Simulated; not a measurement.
**Optical response of a layer of TiSeS (model structure)**

The cell holds 3 atoms: 1 Se, 1 Ti and 1 S. Its edges and angles: a = 3.474 Å, b = 3.474 Å, c = 29.703 Å, α = 90.0°, β = 90.0°, γ = 120.0°. The S of the upper face replaced by Se in a single layer of TiS2; then relaxed. Vacuum lies along c.

```xyz
3
Lattice="3.4736 0.0000 0.0000 -1.7368 3.0082 0.0000 0.0000 0.0000 29.7028" Properties=species:S:1:pos:R:3
Se    1.7368    1.0027   10.9551
Ti    0.0000    0.0000    9.3277
S     0.0000    2.0055    7.9884
```

```yaml
method: DFT, PBE, plane-wave PAW, default files, scalar-relativistic, independent-particle optical response without local fields (and 2 further levels or steps)
program: unnamed code
settings_of_one_run: response mesh 21×21×1, line width 0.1 eV, carrier damping 0.03 eV, cutoff 420 eV, Fermi-Dirac occupations, smearing width 0.05 eV, geometry relaxed
cost: 3 runs, 32 s in all on 4 threads of AMD EPYC 9R45, shared host (the runs of this entry)
notes: Values taken over the cell’s volume include its vacuum. The program’s warnings: optics band completion and optics on partly filled bands. The Fermi-Dirac width of 0.05 eV acts as an electron temperature of 580 K in the carriers’ term. The carriers’ damping of 0.03 eV is typed, not computed; it shapes the response at the lowest energies. The run has no spin polarisation; magnetic order or correlation, untested here, could change the spectrum.
gap_on_the_path: 0 eV
strongest_absorbance_peak: 1.28 eV
peak_absorbance: 18.5 %
```

At this level (PBE, independent particles) the TiSeS sheet is metallic or nearly so and absorbs 4.1 % of green light at normal incidence. In the base run the highest peak of the absorbance, the carriers’ rise at the lowest energies apart, is 18.5 % of normally incident light, at 1.28 eV (E ∥ x, up to 10 eV).

[Logs are printed without paths, hosts, clocks, repeated set-up lines and the standing remarks that a program may print on its own settings, such as how far it seeks lower states.]

[Hosts, paths, dates, database ids (printed as entryN), source tags and the programs' standing remarks are cut or masked in the printed files.]
